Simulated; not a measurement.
# Charge state 0 of H_P in BP (F-43m), part 2 of 2

Wanted: the geometry of H_P at charge 0 in BP (F-43m), and the states that it brings. We take a cell of 54 host atoms with 1 P taken out and 1 H put in.

Plane-wave PAW DFT, r2SCAN; relaxation and single points of a defect supercell.

So far. Step 2 (Relaxing the atoms, r2SCAN): Among the atoms that came to bonding distance: B17–H10 1.19 Å (from 1.96).

**3. Single point on the relaxed structure**

Level of this step: plane-wave PAW DFT, r2SCAN; single point of a neutral defect supercell on the structure relaxed with r2SCAN; PAW set soft_1.

This run also reports how far each state near the gap is spread.

File q0.point/input.yaml:

```yaml
crystal:
  checkpoint: "../q0.relax.run"
  host: checkpoint
basis:
  ecutwfc: 500
  xc_grid: 2
hamiltonian:
  xc: r2scan
  pseudopotentials: { kind: paw, paw: { folder: soft_1 } }
kpoints:
  mp_grid: { grid: [2, 2, 2], shift: [0.5, 0.5, 0.5] }
scf:
  occupations: { method: fixed }
  max_iter: 80
output:
  forces: true
  eigenvalues: true
  charged_corrections:
    epsilon: 9.31
    static_epsilon: 9.42
    defect_position: [0.25, 0.583333, 0.583333]
  eigenstates: { localisation: true }
  populations: true
  band_densities: [{ bands: [v1, v1] }, { bands: [c1, c1] }]
  write_density: true
  write_potential: true
  volumetric_format: npy
checkpoint:
  read: "../q0.relax.run"
  write: "../q0.point.run"
  compress: false
  write_wavefunctions: false
  write_every: 100000
```

Launch:

```sh
$ dft run input.yaml --threads 4 --pin off --max-ram 7536MiB --backend cpu --events-out ev --progress --plain --runs-dir out
```

Numbers of over 12 decimals in the logs are rounded to 6 here.

The log of the run:

```text
[...]
crystal.checkpoint: the structure is that of <dir>, a `relax` run, at its step 10: its result, under r2scan at a charge of 0 e; 54 atoms read, 0 with a starting moment; crystal.structure_sha256 for this input is
[...]
Crystal: 54 atoms, lattice volume = 630.129 Å³
Basis set: ecut = 500 eV, 16049 PW (Γ), exchange–correlation on 144×144×144 points (8 copies of the dense FFT grid, shifted against one another)
Bands: 160, of which v1, the nominal top of the filled ones, is band 106 counted from 1 (105 counted from 0)
Symmetry: 1 space group operations
[...]
k-points: 4 of 8 (time reversal used)
[...]
SCF iter   1: F=—  HF=-24002.576984 eV  |F-HF|=—  |Δ(HF+E_count)|=         —  Δρ=2.37e-6  dr2=3.97e-8  dr2_τ=6.12e-10  ethr=5.93e-11  ⟨swp⟩=3.0  Hψ=1490  notcnv=0
[...]
SCF iter   2: F=-24002.576984 eV  HF=-24002.576984 eV  |F-HF|=1.59e-8  |Δ(HF+E_count)|=   2.01e-8  Δρ=1.58e-6  dr2=1.90e-8  dr2_τ=2.26e-10  ethr=1.87e-11  ⟨swp⟩=9.8  Hψ=3239  notcnv=0
SCF 1 converged in 2 iterations: F = -24002.576984 eV  dr2 = 1.90e-8
[...]
SCF converged after 2 iterations
Free energy (F): -24002.576984 eV
[...]
Internal energy: -24002.576984 eV  (E = F + TS)
E sigma→0 (E₀):  -24002.576984 eV
Fermi energy:    9.289524 eV
[...]
--- Forces (eV/Å), atoms counted from 1 ---
  atom   1  B     -0.00110787     0.00023758     0.00012178
  atom   2  P     -0.00054224     0.00211394     0.00219451
  [... 1 atom left out ...]
  atom   4  P      0.00606004    -0.00329527     0.00621318
  [... 1 atom left out ...]
  atom   6  P      0.00166787    -0.00300679     0.00496540
  [... 1 atom left out ...]
  atom   8  P     -0.00010358     0.00369243     0.00111086
  [... 1 atom left out ...]
  atom  10  H      0.00364397    -0.00467340     0.00078493
  [... 1 atom left out ...]
  atom  12  P     -0.00262399     0.00466940     0.00523169
  [... 3 atoms left out ...]
  atom  16  P     -0.00717095    -0.00341756    -0.00718085
  atom  17  B      0.00079167    -0.00144362     0.00267973
  [... 11 atoms left out ...]
  atom  29  B     -0.00240005     0.00022501     0.00736150
  [... 3 atoms left out ...]
  atom  33  B     -0.00033646     0.00366868    -0.00254288
  [... 1 atom left out ...]
  atom  35  B     -0.00130465    -0.00408786    -0.00626769
  [... 19 atoms left out ...]
  max |Σ_I F_I| component: 4.58e-3 eV/Å
--- Band table (eV) ---
[...]
[... further k-points left out ...]
--- Löwdin populations: 54 sites ---
  site symbol       q [e]
     0      B      3.6370
     1      P      4.3011
  [... 1 atom left out ...]
     3      P      4.2830
  [... 1 atom left out ...]
     5      P      4.2825
  [... 1 atom left out ...]
     7      P      4.2832
  [... 1 atom left out ...]
     9      H      0.9205
  [... 1 atom left out ...]
    11      P      4.2813
  [... 3 atoms left out ...]
    15      P      4.2811
    16      B      3.6698
  [... 11 atoms left out ...]
    28      B      3.5170
  [... 3 atoms left out ...]
    32      B      3.5172
  [... 1 atom left out ...]
    34      B      3.5312
  [... 19 atoms left out ...]
  spilling = 0.008632 (of n_electrons = 212.000000)
--- Band densities, each state counted as filled ---
  window                                       electrons  max residual (eV)  cut levels
  bands: [v1, v1]                               2.000000             3.0e-9           0
  bands: [c1, c1]                               2.000000             5.2e-5           0
```

It took 29 s on 4 threads of Arm Neoverse V1, shared host; peak memory 2.5 GiB; 1.9 min of CPU time.

States next to the filling edge at the first k-point, on the run's own zero (eigenstates.tsv). The participation number counts the atoms that a state is spread over, of 54; bands count from 0.

```csv
spin,band,energy (eV),occupation,participation,largest share on,share
both,100,7.546,2.00,47.4,B53,0.03
both,101,7.598,2.00,45.7,B3,0.03
both,102,7.694,2.00,46.5,B9,0.03
both,103,8.331,2.00,45.2,B21,0.03
both,104,8.398,2.00,46.6,B9,0.03
both,105,9.284,2.00,15.7,B35,0.16
both,106,10.210,0.00,10.5,B35,0.25
both,107,10.528,0.00,14.3,B33,0.17
both,108,10.803,0.00,51.4,P20,0.03
both,109,10.873,0.00,41.2,B29,0.06
both,110,10.900,0.00,49.7,B35,0.03
```

Under r2SCAN at the first k-point of a 2×2×2 shifted mesh, the highest filled state is spread over 16 of 54 atoms, and the lowest empty one, 0.93 eV above it, is spread over 11 of 54 atoms.

Löwdin populations of the atoms near the centre, and their excess over far atoms of the same element, which can also hold differences between inequivalent host sites (the log counts sites from 0):

```
atom  distance from the centre (Å)  electrons  excess
 H10                          0.83      0.920       -
 B17                          2.02      3.670   0.045
 B29                          2.17      3.517  -0.107
 B33                          2.17      3.517  -0.107
 B35                          2.17      3.531  -0.093
  P4                          3.18      4.283  -0.018
  P8                          3.18      4.283  -0.018
 P12                          3.18      4.281  -0.020
```

Smooth density of the highest filled band in the ac plane at fractional y = 0.583, through the centre, with atoms of P and H within 0.45 Å of it.

Values in Å⁻³, 13 rows by 16 columns, each cell a mean:
```
0.001 0.002 0.004 0.002 0.007 0.007 0.003 0.001 0.001 0.001 0.001 0.001 0.005 0.009 0.003 0.001
0.002 0.001 0.001 0.003 0.002 0.004 0.003 0.001 0.000 0.001 0.000 0.000 0.001 0.004 0.003 0.003
0.004 0.002 0.002 0.009 0.015 0.005 0.008 0.006 0.001 0.002 0.002 0.001 0.001 0.001 0.003 0.003
0.014 0.023 0.007 0.008 0.035 0.041 0.010 0.013 0.006 0.004 0.009 0.004 0.004 0.003 0.003 0.003
0.012 0.041 0.042 0.007 0.021 0.052 0.035 0.007 0.011 0.005 0.020 0.012 0.008 0.011 0.004 0.006
0.004 0.006 0.012 0.006 0.012 0.025 0.026 0.011 0.002 0.002 0.013 0.011 0.004 0.007 0.003 0.003
0.002 0.001 0.001 0.007 0.022 0.030 0.022 0.010 0.002 0.001 0.002 0.002 0.001 0.001 0.001 0.001
0.000 0.001 0.001 0.009 0.034 0.058 0.037 0.012 0.002 0.001 0.003 0.002 0.001 0.000 0.000 0.000
0.001 0.003 0.003 0.004 0.013 0.025 0.019 0.006 0.002 0.001 0.003 0.004 0.002 0.001 0.000 0.000
0.000 0.001 0.003 0.002 0.002 0.003 0.006 0.010 0.009 0.002 0.002 0.001 0.001 0.001 0.000 0.000
0.000 0.000 0.001 0.003 0.007 0.004 0.005 0.007 0.006 0.003 0.014 0.007 0.001 0.000 0.000 0.000
0.001 0.001 0.001 0.005 0.014 0.011 0.002 0.001 0.001 0.003 0.015 0.014 0.004 0.000 0.000 0.000
0.001 0.004 0.002 0.004 0.015 0.017 0.005 0.001 0.000 0.002 0.006 0.008 0.006 0.004 0.001 0.001
```
Columns run along a (9.6 Å), rows up along c (9.6 Å). Atoms in or near the plane, at fractional coordinates: P at (0.25, 0.25), H at (0.14, 0.62), P at (0.25, 0.91), P at (0.59, 0.25), P at (0.59, 0.58), P at (0.58, 0.92), P at (0.92, 0.25), P at (0.92, 0.58), P at (0.92, 0.92).

Smooth density of the lowest empty band in the ac plane at fractional y = 0.583, through the centre, with atoms of P and H within 0.45 Å of it.

Ten steps, logarithmic in the rise over the least value, from '_' (0.000 Å⁻³) to '@' (0.085 Å⁻³), each cell a mean:
```
..--------::++####**++--....____........::--==--::....
......::::::::==++++==--::....____......::--====::__..
::..____..::--::====--::........____......::----::::::
--::....::==++====++==--::____......________..::----==
--::..::--==****====++++==::____::..____________::----
::::::::--++**####++==++++==::__::--..........__..::::
::--==----==**%%@@@@**==++++--..--++==::::----::::::::
--==++++==--++##@@@@@@**--====::==****++::--====------
--==++**++----++##@@@@%%**----::==**##**==::====------
----====++--..--++##%%%%##++--..--******==::::--::::--
----::----------==++******++==::..--++++==::..::....::
::::::::--==++++++++++======--..::::..::::::..........
__....::--==**######**++==--..__::--::..__________..__
........::==**##%%%%%%**++--..__..----::..____________
..::::::::--++##%%@@@@##**==::__..------::____________
::------::::==++**####**++==--..::------::..________..
..::------::::----------::::::..::------::..________..
__......::::..::====++++====--....::::....____________
________..--++====++++++++++==::--==::________________
________..==******==========--..==**++--..__________..
..______..--++****++--::::::..__==****++--..________..
....____..--==++****==::..______--++**++--..________..
::--::....--++******==--..______::==++==--......____..
::====--::--**####**==::..______..::::::..::::::::....
```
Columns run along a (9.6 Å), rows up along c (9.6 Å). Atoms in or near the plane, at fractional coordinates: P at (0.25, 0.25), H at (0.14, 0.62), P at (0.25, 0.91), P at (0.59, 0.25), P at (0.59, 0.58), P at (0.58, 0.92), P at (0.92, 0.25), P at (0.92, 0.58), P at (0.92, 0.92).

Electrostatic potential energy in the ac plane at fractional y = 0.583, through the centre, with atoms of P and H within 0.45 Å of it. With pseudopotentials it is smooth inside the atoms' cores, unlike the true potential.

Values in eV, 13 rows by 16 columns, each cell a mean:
```
  3   5  -6 -37 -30  -3   5   2 -30 -37 -13   4   5 -18 -38 -23
 -6  10   6 -21 -37 -18   7   9  -9 -34 -30   3  10   1 -28 -36
  4  11  12   9   0   0   8  11  10   3  -1   6  11  11   6  -2
  0   9  12  13  10   3   2   7   6   7   1   0   7   6   6   4
  2   6  -3   9  13  10   5   2 -24 -26  -4   1   4 -16 -30 -11
 -3  10   9  10  13  13  12   8 -19 -39 -30   4   9  -7 -37 -37
  0  10  12  13  13  13  13  12   7  -8 -12   4  10  10  -2 -13
  2   8   9  10  10   8   9  10   9   8   3   4   9   9   9   5
 -2   2  -3 -19  -7   2   1   3 -15 -12   0  -3   4  -8 -16  -1
  0   8  -2 -36 -38 -11   6   4 -26 -40 -23   5   7 -13 -40 -34
 -6   9   9  -5 -25 -13   7  10   2 -21 -23   2  10   7 -15 -28
  4   9  11  10   6   3   8  10  10   8   3   6  10  10   9   4
 -4   3   3  -2   4  -2   0   5  -3   1   1  -3   5   0  -1   4
```
Columns run along a (9.6 Å; values clipped at the 3rd and 97th percentile), rows up along c (9.6 Å). Atoms in or near the plane, at fractional coordinates: P at (0.25, 0.25), H at (0.14, 0.62), P at (0.25, 0.91), P at (0.59, 0.25), P at (0.59, 0.58), P at (0.58, 0.92), P at (0.92, 0.25), P at (0.92, 0.58), P at (0.92, 0.92).

From the caveats of place-levels on the r2SCAN run of this state at a 2×2×2 shifted mesh, each cut to its opening words:

- charge 0: its alignment with the host at atomic sites is doubtful: the mean over the far sites moves by -0.0686 eV from their farther parts to their nearer, more than [...]
- charge 0: the far atoms show a dipole or second moment of the defect's charge, for which the correction takes or leaves out 0.122 eV: further moments aren't read, and [...]

**4. Outcome**

```yaml
charge: 0
total_moment: none, the run has no spin polarisation
energy_gained_in_the_first_finished_relaxation_of_this_state_as_set_up: 3.04 eV, from the randomly displaced start
largest_displacement_from_the_ideal_sites: 0.83 Å
neighbours_of_h10: B 1.19, P 2.56, P 2.57, P 2.57, B 2.57, B 2.58, B 2.59 Å
move_of_h10_off_its_site: 0.83 Å
highest_filled_state_at_the_first_k_point: spread over 16 of 54 atoms
lowest_empty_state_at_the_first_k_point: 0.93 eV above it, spread over 11 of 54 atoms
```

At charge 0 the cell relaxes by 3.04 eV from its start (a figure that depends in part on that start) in its first finished relaxation; after the last one (r2SCAN) atoms stand up to 0.83 Å from the ideal sites; at the first k-point the highest filled state is spread over 16 of 54 atoms and the lowest empty one lies 0.93 eV above it. place-levels (r2SCAN) holds charge 0 at 0 μB (lowest) and 2 μB (0.20 eV over the lowest), and puts (+1/0) at 0.32 eV and (0/−1) at 1.14 eV above the valence top, with a gap of 1.41 eV. The energy fell by 3.037 eV from the randomly displaced start; against the sites as typed, H10 ends farthest off, by 0.83 Å, once the mean shift is taken out. H10 ends 0.83 Å from where it was put, so the defect's name tells the start alone. Keep in mind: r2SCAN makes the gap too small and tends to spread out bound carriers.

[Logs are printed without paths, hosts, clocks, repeated set-up lines and the standing remarks that a program may print on its own settings, such as how far it seeks lower states.]

[Hosts, paths, dates, database ids (printed as entryN), source tags and the programs' standing remarks are cut or masked in the printed files.]

[A defect's name tells the site on which it was built; relaxed atoms can leave that site.]

[For some hosts the program warned that the k-mesh of the response run may be too coarse for force constants and the static dielectric constant; such warnings are not shown here.]
